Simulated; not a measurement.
## EuCd2P2: easy axis and its convergence

Aim: the direction that the moments of EuCd2P2 prefer, and how far the answer is converged.

Main program and level: unnamed code; LDA with U = 6 eV on Eu f; plane-wave spin-polarised DFT, collinear, default PAW files, self-consistent single point.

## Step 1: Set-up

The structure is trigonal, space group P-3m1 (No. 164). Conventional cell: a = 4.340 Å, b = 4.340 Å, c = 7.133 Å, α = 90.00°, β = 90.00°, γ = 120.00°. Nearest to Eu lie 6 P at 3.06 Å. Nearest to Cd lie 4 P at 2.64 to 2.79 Å. P has 4 Cd at 2.64 to 2.79 Å and 3 Eu at 3.06 Å nearest. Farther neighbours are not listed.

## Step 2: The magnetic state

The anisotropy is taken about the ferromagnetic state from the start «ferro +», the lowest with moments of 2 typed orders that finished; other orders were not tried. Wavevectors q are in fractions of the reciprocal vectors of the smallest cell of the crystal, not of the conventional one.

File input.yaml:

```yaml
crystal:
  lattice:
    - [4.3397285508, 0.0, 0.0]
    - [-2.1698642754, 3.7583151705, 0.0]
    - [0.0, 0.0, 7.13261692]
  atoms:
    - { symbol: Eu, position: [0.0, 0.0, 0.0], spin: 7.0 }
    - { symbol: Cd, position: [0.66666667, 0.33333333, 0.36159118] }
    - { symbol: Cd, position: [0.33333333, 0.66666667, 0.63840882] }
    - { symbol: P, position: [0.66666667, 0.33333333, 0.75297234] }
    - { symbol: P, position: [0.33333333, 0.66666667, 0.24702766] }
magnetization:
  spin_polarized: true
kpoints:
  mp_grid: { grid: [12, 12, 6] }
hamiltonian:
  xc: lda
  hubbard: { sites: [{ species: Eu, l: f, u_eff: 6.0 }] }
scf:
  occupations: { method: fermi_dirac, width: 0.1 }
  lower_state_search: "off"
checkpoint:
  write: ground.run
  compress: false
  write_wavefunctions: false
  write_every: 100000
```

Launch:

```bash
> dft run input.yaml --threads 4 --pin off --max-ram 8192MiB --backend cpu --events-out ev --progress --plain --runs-dir out
```

Numbers of over 12 decimals in the logs are rounded to 6 here.

What it wrote:

```text
Eu: projections on atomic orbitals take those of the free atom [Kr 4d10] 4f7 5s2 5p6 5d0 6s2, of charge +0.00 (hamiltonian.pseudopotentials.projection_atoms); the dataset's partial waves leave at most 1.0e-3 of an orbital's norm unspanned inside its sphere
Cd: projections on atomic orbitals take those of the free atom [Ar 3d10] 4s2 4p6 4d10 5s2, of charge +0.00 (hamiltonian.pseudopotentials.projection_atoms); the dataset's partial waves leave at most 1.3e-5 of an orbital's norm unspanned inside its sphere
P: projections on atomic orbitals take those of the free atom [Ne] 3s2 3p3, of charge +0.00 (hamiltonian.pseudopotentials.projection_atoms); the dataset's partial waves leave at most 1.0e-7 of an orbital's norm unspanned inside its sphere
Engine: dft, aarch64-unknown-linux-gnu
Pseudopotentials: kind: paw
Pseudopotential: Eu, paw, valence charge 17, recommended cutoff 420 eV (normal), Eu.paw
Pseudopotential: Cd, paw, valence charge 20, recommended cutoff 420 eV (normal), Cd.paw
Pseudopotential: P, paw, valence charge 5, recommended cutoff 420 eV (normal), P.paw
Functional definition: SPW92
  exchange = slater_x
  correlation = pw_c
Crystal: 5 atoms, lattice volume = 116.333 Å³
Basis set: ecut = 420 eV, 2273 PW (Γ)
Bands: 45, of which v1, the nominal top of the filled ones, is band 34 counted from 1 (33 counted from 0)
Symmetry: 12 space group operations
Space group: P-3m1 (ITA 164), of the structure as read, at distance tolerance 4.9e-5 Å
Magnetic group: BNS 164.85 (UNI 1315), of the structure as read, at distance tolerance 4.9e-5 Å
k-points: 100 of 864
Non-local potential: Eu, projectors of the file, l = 0: 3, l = 1: 2, l = 2: 2, l = 3: 3
Non-local potential: Cd, projectors of the file, l = 0: 3, l = 1: 2, l = 2: 2, l = 3: 1
Non-local potential: P, projectors of the file, l = 0: 2, l = 1: 2, l = 2: 2
PAW form: soft (Blöchl's): semilocal exchange-correlation on the pseudo side does not see the compensation charge
PAW frozen core: Eu, regenerated for the run's functional, and the local potential with it (the file was generated under x = pbe(κ = 0.804, μ = 0.219515), c = pbe(β = 0.066725))
PAW frozen core: Cd, regenerated for the run's functional, and the local potential with it (the file was generated under x = pbe(κ = 0.804, μ = 0.219515), c = pbe(β = 0.066725))
PAW frozen core: P, regenerated for the run's functional, and the local potential with it (the file was generated under x = pbe(κ = 0.804, μ = 0.219515), c = pbe(β = 0.066725))
PAW one-centre angular grid: Eu, 590 points (default); XC on 64 Gauss nodes
PAW one-centre angular grid: Cd, 590 points (default); XC on 64 Gauss nodes
PAW one-centre angular grid: P, 110 points (default); XC on 64 Gauss nodes
Initial density: superposition of atomic densities (chi_scale 0.1, normalization cell)
Starting moments: Σ|m| = 7 μB on 1 of 5 sites
Initial wavefunctions: pseudopotential atomic-orbital guess
Functional: x = slater, c = lda
SCF iter   1: F=—  HF=-26256.588376 eV  |F-HF|=—  |Δ(HF+E_count)|=         —  Δρ=1.93e-1 (↑1.93e-1 ↓1.45e-1)  dr2=1.04e1  dr2_m=2.98e1  M=7.001 μB ∫|m|=7.491 μB  β_m=1.00  ethr=3.10e-3  ⟨swp⟩=6.7  Hψ=33346  notcnv=0
preconditioner: auto → Resta (q_TF=auto, 2.489 Å⁻¹)  ε∞=6.0  [insulator: Δε(μ)=0.681 eV  Ē_g=10.763 eV  σ=0.100 eV  W_gap=0.94  n_scr=34 (ndim 8)  ℏωp=24.1 eV  f_vac=0.010  D(μ)=0.02/eV (n_scr^D=0)  ε∞_Penn≈6.0]
spin=Collinear: Resta preconditioning applied to the charge; magnetization (m = ρ↑ − ρ↓) channel mixes plain (no charge-response kernel on spin).
SCF iter   2: F=—  HF=-26248.737020 eV  |F-HF|=—  |Δ(HF+E_count)|=    7.85e0  Δρ=3.47e-2 (↑3.47e-2 ↓1.75e-2)  dr2=3.26e0  dr2_m=4.97e-1  M=7.000 μB ∫|m|=7.282 μB  β_m=1.00  ethr=3.10e-3  ⟨swp⟩=3.1  Hψ=20875  notcnv=0  defer=775
SCF iter   3: F=—  HF=-26250.946223 eV  |F-HF|=—  |Δ(HF+E_count)|=    2.21e0  Δρ=7.42e-3 (↑7.42e-3 ↓6.13e-3)  dr2=2.37e-1  dr2_m=4.57e-3  M=7.000 μB ∫|m|=7.189 μB  β_m=1.00  ethr=3.10e-3  ⟨swp⟩=3.8  Hψ=18407  notcnv=0  defer=705
SCF iter   4: F=—  HF=-26253.599398 eV  |F-HF|=—  |Δ(HF+E_count)|=    2.65e0  Δρ=3.99e-3 (↑3.40e-3 ↓3.99e-3)  dr2=5.69e-2  dr2_m=2.01e-3  M=6.999 μB ∫|m|=7.174 μB  β_m=1.00  ethr=3.53e-4  ⟨swp⟩=3.0  Hψ=17899  notcnv=0  defer=687
SCF iter   5: F=—  HF=-26255.159149 eV  |F-HF|=—  |Δ(HF+E_count)|=    1.56e0  Δρ=3.04e-3 (↑3.04e-3 ↓1.82e-3)  dr2=6.56e-3  dr2_m=5.33e-3  M=6.999 μB ∫|m|=7.153 μB  β_m=0.30  ethr=8.50e-5  ⟨swp⟩=2.5  Hψ=15427  notcnv=0  defer=687
Mixer restart at iter 5: flushing history
spin-set hold released at iteration 5 (site moments contracting): the magnetisation degrees of freedom join the quasi-Newton model from the next iteration; the mixer history was flushed
SCF iter   6: F=—  HF=-26255.717016 eV  |F-HF|=—  |Δ(HF+E_count)|=   5.58e-1  Δρ=2.12e-3 (↑1.68e-3 ↓2.12e-3)  dr2=2.96e-3  dr2_m=3.44e-3  M=6.999 μB ∫|m|=7.152 μB  β_m=0.65  ethr=9.79e-6  ⟨swp⟩=2.5  Hψ=14953  notcnv=0  defer=686
SCF iter   7: F=—  HF=-26256.202634 eV  |F-HF|=—  |Δ(HF+E_count)|=   4.86e-1  Δρ=4.68e-3 (↑4.68e-3 ↓5.08e-4)  dr2=1.70e-2  dr2_m=7.02e-3  M=6.999 μB ∫|m|=7.135 μB  β_m=0.51  ethr=4.41e-6  ⟨swp⟩=3.4  Hψ=21302  notcnv=0  defer=686
SCF iter   8: F=—  HF=-26256.194249 eV  |F-HF|=—  |Δ(HF+E_count)|=   8.38e-3  Δρ=1.11e-3 (↑1.11e-3 ↓6.91e-4)  dr2=3.12e-4  dr2_m=8.37e-4  M=6.999 μB ∫|m|=7.143 μB  β_m=0.76  ethr=4.41e-6  ⟨swp⟩=2.1  Hψ=15738  notcnv=0  defer=686
SCF iter   9: F=—  HF=-26256.194774 eV  |F-HF|=—  |Δ(HF+E_count)|=   5.25e-4  Δρ=3.11e-4 (↑3.11e-4 ↓1.69e-4)  dr2=6.15e-5  dr2_m=5.53e-5  M=6.999 μB ∫|m|=7.144 μB  β_m=0.88  ethr=4.66e-7  ⟨swp⟩=2.0  Hψ=13008  notcnv=0  defer=686
SCF iter  10: F=—  HF=-26256.194790 eV  |F-HF|=—  |Δ(HF+E_count)|=   1.58e-5  Δρ=3.38e-5 (↑3.38e-5 ↓3.06e-5)  dr2=7.51e-6  dr2_m=5.50e-8  M=6.999 μB ∫|m|=7.145 μB  β_m=0.94  ethr=9.17e-8  ⟨swp⟩=2.3  Hψ=12540  notcnv=0  defer=686
SCF iter  11: F=—  HF=-26256.194791 eV  |F-HF|=—  |Δ(HF+E_count)|=   7.68e-7  Δρ=1.79e-5 (↑1.78e-5 ↓1.79e-5)  dr2=2.15e-6  dr2_m=3.07e-9  M=6.999 μB ∫|m|=7.145 μB  β_m=0.97  ethr=1.12e-8  ⟨swp⟩=2.1  Hψ=12865  notcnv=0  defer=686
SCF iter  12: F=—  HF=-26256.194791 eV  |F-HF|=—  |Δ(HF+E_count)|=   1.56e-9  Δρ=5.55e-6 (↑5.55e-6 ↓4.36e-6)  dr2=6.40e-8  dr2_m=3.23e-9  M=6.999 μB ∫|m|=7.145 μB  β_m=0.86  ethr=1.49e-10  ⟨swp⟩=12.2  Hψ=50979  notcnv=0
SCF iter  13: F=-26256.194791 eV  HF=-26256.194791 eV  |F-HF|=2.16e-9  |Δ(HF+E_count)|=   1.60e-9  Δρ=1.38e-6 (↑1.09e-6 ↓1.38e-6)  dr2=6.92e-9  dr2_m=1.78e-10  M=6.999 μB ∫|m|=7.145 μB  ethr=9.55e-11  ⟨swp⟩=2.5  Hψ=18756  notcnv=0
SCF 1 converged in 13 iterations: F = -26256.194791 eV  dr2 = 6.92e-9
[...]
SCF converged after 13 iterations
Magnetization: 6.9991 μB (36.9996 up, 30.0004 down)
Absolute magnetization: 7.1463 μB (∫|ρ↑−ρ↓|, with the PAW one-centre terms)
Spin contamination: 0.0121 ħ² per cell (⟨S²⟩ above its minimum at these occupations)
Per-site moments (μB) at R_I (Å): [(6.872845, 1.263505), (-0.00314488, 1.087113), (-0.00314488, 1.087113), (-0.024196, 1.087113), (-0.024196, 1.087113)]
Free energy (F): -26256.194791 eV
Harris-Foulkes:  -26256.194791 eV  (|F-HF|=2.16e-9)
Internal energy: -26256.193153 eV  (E = F + TS)
E sigma→0 (E₀):  -26256.193972 eV
Entropy (-TS):   -0.001638 eV (-0.328 meV/atom)
Fermi energy:    10.782595 eV
--- Per-component energies (eV) ---
  E_band       = -914.094550
  E_kinetic    = 1500.158867
  E_local      = -9495.166777  (includes V_loc(G=0)·N_el)
  E_nonlocal   = 636.683866
  E_hartree    = 4280.210598
  E_xc         = -648.808838
  E_vxc        = -766.719360  (∫ρ·V_xc dr)
  E_hubbard    = 0.136392  (on-site DFT+U / exact-exchange correction)
  E_vhub       = -20.675824  (the Hubbard potential's part of the band-sum identity)
  E_paw        = -15165.625584  (= ΣΔE_a)
  E_vpaw       = -1328.796734  (= ΣTr[D̂ρ^β])
  E_aug_tail   = 0.000027  (compensation charges beyond the density's cutoff)
  E_ewald      = -7366.684432
  E_core_change = 2.902729  (= ΣΔE_core)
  E_smearing   = -0.001638  (= −TS)
  E_closure    = 0.000000  (closes the sum)
  Σ components = -26256.194791   (vs F -26256.194791, Δ=0.00e0)
Occupation matrices written to <dir>
```

Wall time 23 s (4 threads of Arm Neoverse V2, shared host); peak memory 1.1 GiB.

Site moment by atom:

```csv
atom,site moment (μB)
Eu1,6.87
Cd2,0.00
Cd3,0.00
P4,-0.02
P5,-0.02
```

## Step 3: Anisotropy on a 12×12×6 mesh

Without spin–orbit coupling the computed energy does not depend on the moments' direction. This run adds it in second variation and turns the moments along several directions.

input.yaml, the sections that differ from step 2:

```yaml
crystal:
  lattice:
    - [4.3397285508, 0.0, 0.0]
    - [-2.1698642754, 3.7583151705, 0.0]
    - [0.0, 0.0, 7.13261692]
  atoms:
    - { symbol: Eu, position: [0.0, 0.0, 0.0], spin: 6.9 }
    - { symbol: Cd, position: [0.66666667, 0.33333333, 0.36159118] }
    - { symbol: Cd, position: [0.33333333, 0.66666667, 0.63840882] }
    - { symbol: P, position: [0.66666667, 0.33333333, 0.75297234] }
    - { symbol: P, position: [0.33333333, 0.66666667, 0.24702766] }
output:
  eigenstates:
    nscf_kmesh: { grid: [12, 12, 6] }
    top_band: c102
    magnetocrystalline_anisotropy: {}
checkpoint:
  read: ground.run
# magnetization, kpoints, hamiltonian, scf: as in step 2
```

What it wrote:

```text
Warning: checkpoint.read: spin seed differs: saved …, current …; the loaded state replaces the seed-built initial guess (but the starting_ns of a DFT+U solve that opens without the state's occupation matrices), so the run may converge into the producing seed's basin, or, where the symmetry group that follows from this deck's starting moments and starting_ns does not hold the saved magnetisation, lose that magnetisation at its first build. Where atoms have moved since the state was saved, this difference can also decide whether moments are moved with them. A self-consistent run of this deck without the state starts from its starting moments and, under a DFT+U term, its starting_ns
[...]
Crystal: 5 atoms, lattice volume = 116.333 Å³
Basis set: ecut = 420 eV, 2273 PW (Γ)
Bands: 45, of which v1, the nominal top of the filled ones, is band 34 counted from 1 (33 counted from 0)
[... 1 set-up line left out ...]
[...]
k-points: 100 of 864
[...]
Stability of the state it starts from, as read at its close in the collinear treatment: not read negative (Ritz values of 1 − χ₀K, real part plus size of imaginary part, from 0.91 to 0.94, by its mixing steps under the symmetry group of the SCF that read it); its run was given moments
Starting moments: Σ|m| = 6.9 μB on 1 of 5 sites; this step starts from the density that it was given
[...]
iter 1 solved again at ethr=2.66e-7 eV; its pass at ethr=3.10e-3 eV (dr2=1.78e-4 eV) is discarded
SCF iter   1: F=—  HF=-26256.194794 eV  |F-HF|=—  |Δ(HF+E_count)|=         —  Δρ=1.49e-6 (↑1.01e-6 ↓1.49e-6)  dr2=6.57e-9  dr2_m=2.65e-10  M=6.999 μB ∫|m|=7.145 μB  β_m=0.30  ethr=2.66e-7  ⟨swp⟩=3.8  Hψ=63904  notcnv=0
eigensolver tolerance schedule: the retry pair's looser diagonalisation over-reported the residual by 27084.32 of it (diagonalisation noise at an unbounded share of the residual, at the tolerance the schedule requests for it); recorded, not acted on — ethr = c·dr2/N_el stays at c = 1.0e-1
[...]
SCF iter   2: F=—  HF=-26256.194791 eV  |F-HF|=—  |Δ(HF+E_count)|=   3.35e-6  Δρ=1.21e-6 (↑1.21e-6 ↓1.07e-6)  dr2=5.85e-9  dr2_m=1.15e-10  M=6.999 μB ∫|m|=7.145 μB  β_m=0.52  ethr=9.80e-12  ⟨swp⟩=10.5  Hψ=46191  notcnv=0
SCF iter   3: F=-26256.194791 eV  HF=-26256.194791 eV  |F-HF|=5.42e-10  |Δ(HF+E_count)|=   1.83e-9  Δρ=4.73e-7 (↑4.73e-7 ↓4.63e-7)  dr2=1.00e-9  dr2_m=1.08e-10  M=6.999 μB ∫|m|=7.145 μB  ethr=8.73e-12  ⟨swp⟩=1.0  Hψ=22682  notcnv=0
SCF 1 converged in 3 iterations: F = -26256.194791 eV  dr2 = 1.00e-9
[...]
NSCF: frozen V_eff on 100 k-points
Magnetocrystalline anisotropy: 0 of 100 k-points coupled
Magnetocrystalline anisotropy: 56 of 100 k-points coupled
Magnetocrystalline anisotropy: 100 of 100 k-points coupled
WARN: output.eigenstates.magnetocrystalline_anisotropy: its error can be most of it. The directions' energies differ by 8.52e-5 eV, and taking the induced magnetisation to first order in the spin–orbit coupling leaves an estimated error of 2.85e-4 eV. Compare self-consistent runs with magnetization.spin_orbit
SCF converged after 3 iterations
Magnetization: 6.9991 μB (36.9996 up, 30.0004 down)
Absolute magnetization: 7.1463 μB (∫|ρ↑−ρ↓|, with the PAW one-centre terms)
[...]
Per-site moments (μB) at R_I (Å): [(6.872844, 1.263505), (-0.0031449, 1.087113), (-0.0031449, 1.087113), (-0.024195, 1.087113), (-0.024195, 1.087113)]
Free energy (F): -26256.194791 eV
[...]
Internal energy: -26256.193153 eV  (E = F + TS)
E sigma→0 (E₀):  -26256.193972 eV
Entropy (-TS):   -0.001638 eV (-0.328 meV/atom)
Fermi energy:    10.782598 eV
[...]
--- Band table (eV; the first three rows and the last of 200) ---
  k-point 0 ↑: bands = [... 30 lower, 8.6809, 8.7631, 8.9046, 8.9046, 10.5850, 10.5850, 10.6014, 10.8774, ... 7 higher]
  k-point 1 ↑: bands = [... 30 lower, 8.6806, 8.7631, 8.9791, 8.9791, 9.8988, 10.4542, 10.4542, 11.0925, ... 7 higher]
  k-point 2 ↑: bands = [... 30 lower, 8.6810, 8.7631, 9.1439, 9.1439, 9.1753, 10.1890, 10.1890, 11.0083, ... 7 higher]
  k-point 99 ↓: bands = [... 30 lower, 12.6752, 12.6752, 14.3631, 14.4154, 14.4154, 14.6735, 16.1266, 16.1266, ... 7 higher]
Occupation matrices written to <dir>
```

Wall time 83 s (4 threads); peak memory 1.9 GiB; 5.3 min of CPU time.

This step gave:

- free energy: -26256.1948 eV
- gap by band count: 0.2759 eV
- magnetization: 6.999 μB
- symmetry operations: 12
- final state: ferromagnetic
- electrons in the Hubbard shells: 6.983 electrons
- kernel scale: 1.006
- Goldstone residual: 0.008830
- uniaxial constants K1, K2: -0.07923, -0.006002 meV
- K1, K2 by tetrahedra: -0.08036, -0.006212 meV

Force theorem, second variation; meV a cell from the first direction. Anisotropy, by row:

```csv
x,y,z,energy (meV),energy tetrahedra (meV),beyond first order (meV),spread (meV),spread tetrahedra (meV),on atom Eu1 (meV),on atom Cd2 (meV),on atom Cd3 (meV),on atom P4 (meV),on atom P5 (meV)
0,0,1,0,0,0.2852,0,0,0,0,0,0,0
1,0,0,-0.08523,-0.08657,0.1994,0.02588,0.02491,-0.04552,-0.0122,-0.0122,-0.003671,-0.003671
0.866,0.5,0,-0.08522,-0.08657,0.1994,0.02588,0.02491,-0.04549,-0.0122,-0.0122,-0.003671,-0.003671
0.7071,0,0.7071,-0.04111,-0.04173,0.158,0.02268,0.02276,-0.02127,-0.005839,-0.005839,-0.001777,-0.001777
0.6124,0.3535,0.7071,-0.04177,-0.04247,0.1565,0.02173,0.02195,-0.02183,-0.005985,-0.005985,-0.001815,-0.001815
```

Energies count from the first direction. The columns «spread» are the scatter between sub-meshes. A cell here is the cell of the run, with 5 atoms. «Beyond first order» is the run's estimate of what its approximation leaves out. The last columns give the parts found on single atoms, which need not add up to the whole.

The directions spread over 0.0852 meV a cell, the easiest of those tried, (1.00, 0.00, 0.00), lying 90° from the conventional c axis. The largest of the run's measures of uncertainty (scatter between sub-meshes where computed, gap between the sums, terms beyond first order) is 0.285 meV.

## Step 4: Anisotropy on a 8×8×4 mesh

Differences of this size are sensitive to the sampling, so the pass is repeated on another mesh.

Edit input.yaml of step 3 so:

```diff
@@ -23,3 +23,3 @@
   eigenstates:
-    nscf_kmesh: { grid: [12, 12, 6] }
+    nscf_kmesh: { grid: [8, 8, 4] }
     top_band: c102
```

What it wrote:

```text
[...]
Crystal: 5 atoms, lattice volume = 116.333 Å³
Basis set: ecut = 420 eV, 2273 PW (Γ)
Bands: 45, of which v1, the nominal top of the filled ones, is band 34 counted from 1 (33 counted from 0)
[... 1 set-up line left out ...]
[...]
k-points: 100 of 864
[...]
SCF iter   3: F=-26256.194791 eV  HF=-26256.194791 eV  |F-HF|=5.42e-10  |Δ(HF+E_count)|=   1.83e-9  Δρ=4.73e-7 (↑4.73e-7 ↓4.63e-7)  dr2=1.00e-9  dr2_m=1.08e-10  M=6.999 μB ∫|m|=7.145 μB  ethr=8.73e-12  ⟨swp⟩=1.0  Hψ=22682  notcnv=0
SCF 1 converged in 3 iterations: F = -26256.194791 eV  dr2 = 1.00e-9
[...]
Magnetocrystalline anisotropy: 0 of 35 k-points coupled
Magnetocrystalline anisotropy: 35 of 35 k-points coupled
[...]
SCF converged after 3 iterations
Magnetization: 6.9991 μB (36.9996 up, 30.0004 down)
Absolute magnetization: 7.1463 μB (∫|ρ↑−ρ↓|, with the PAW one-centre terms)
[...]
Per-site moments (μB) at R_I (Å): [(6.872844, 1.263505), (-0.0031449, 1.087113), (-0.0031449, 1.087113), (-0.024195, 1.087113), (-0.024195, 1.087113)]
Free energy (F): -26256.194791 eV
[...]
Internal energy: -26256.193153 eV  (E = F + TS)
E sigma→0 (E₀):  -26256.193972 eV
Entropy (-TS):   -0.001638 eV (-0.328 meV/atom)
Fermi energy:    10.782598 eV
[...]
--- Band table (eV; the first three rows and the last of 200) ---
  k-point 0 ↑: bands = [... 30 lower, 8.6809, 8.7631, 8.9046, 8.9046, 10.5850, 10.5850, 10.6014, 10.8774, ... 7 higher]
  k-point 1 ↑: bands = [... 30 lower, 8.6806, 8.7631, 8.9791, 8.9791, 9.8988, 10.4542, 10.4542, 11.0925, ... 7 higher]
  k-point 2 ↑: bands = [... 30 lower, 8.6810, 8.7631, 9.1439, 9.1439, 9.1753, 10.1890, 10.1890, 11.0083, ... 7 higher]
  k-point 99 ↓: bands = [... 30 lower, 12.6752, 12.6752, 14.3631, 14.4154, 14.4154, 14.6735, 16.1266, 16.1266, ... 7 higher]
Occupation matrices written to <dir>
```

Run time: 44 s. Hardware: 4 threads; peak memory 1.1 GiB; 2.6 min of CPU time.

Numbers from this step:

```
free energy                     : -26256.1948 eV
gap by band count               : 0.2759 eV
magnetization                   : 6.999 μB
symmetry operations             : 12
final state                     : ferromagnetic
electrons in the Hubbard shells : 6.983 electrons
kernel scale                    : 1.006
Goldstone residual              : 0.008838
uniaxial constants K1, K2       : -0.07157, -0.006273 meV
K1, K2 by tetrahedra            : -0.07266, -0.006479 meV
```

Force theorem, second variation; meV a cell from the first direction. Anisotropy, by row:

```csv
x,y,z,energy (meV),energy tetrahedra (meV),beyond first order (meV),on atom Eu1 (meV),on atom Cd2 (meV),on atom Cd3 (meV),on atom P4 (meV),on atom P5 (meV)
0,0,1,0,0,0.2907,0,0,0,0,0
1,0,0,-0.07785,-0.07915,0.2022,-0.03928,-0.01156,-0.01156,-0.003718,-0.003718
0.866,0.5,0,-0.07784,-0.07914,0.2022,-0.03925,-0.01157,-0.01157,-0.003719,-0.003719
0.7071,0,0.7071,-0.03736,-0.03795,0.1593,-0.01811,-0.005513,-0.005513,-0.001784,-0.001784
0.6124,0.3535,0.7071,-0.03798,-0.0387,0.1576,-0.01861,-0.00566,-0.00566,-0.001831,-0.001831
```

The directions spread over 0.0779 meV a cell, the easiest of those tried, (1.00, 0.00, 0.00), lying 90° from the conventional c axis. The largest of the run's measures of uncertainty (scatter between sub-meshes where computed, gap between the sums, terms beyond first order) is 0.291 meV.

## Step 5: Convergence

```csv
mesh,range of energies (meV a cell),"easiest, from c (°)",time
8×8×4,0.0779,90,44 s
12×12×6,0.0852,90,83 s
```

## Step 6: Results

* spread of the directions' energies: 0.0852 meV a cell
* largest measure of uncertainty: 0.285 meV

The easy direction is not determined: the directions spread over 0.0852 meV a cell, while its error estimate, its scatter between sub-meshes or the gap between its two sums reaches 0.285 meV. Between the last two meshes the direction of the smeared sum stays and the size goes from 0.0779 to 0.0852 meV.

What this leaves open: The dipole–dipole energy is not included. The cell is a computed entry of a database, at its computed volume; whether it is the phase that this substance takes at low temperature was not checked, so the results belong to this structure alone. The program's own search for lower states was off in the run that this rests on. The 4f shell is half filled, so it carries no orbital moment to first order.

[Logs and program files are shortened in this print: banners, set-up blocks, solver, clock and traceback lines can be left out without a mark of their own.]

[Logs are printed without paths, hosts, clocks, repeated set-up lines and the standing remarks that a program may print on its own settings, such as how far it seeks lower states.]

[Hosts, paths, dates, database ids (printed as entryN), source tags and the programs' standing remarks are cut or masked in the printed files.]

[Where a cell is said to come from a database of computed structures, the database is the Materials Project.]
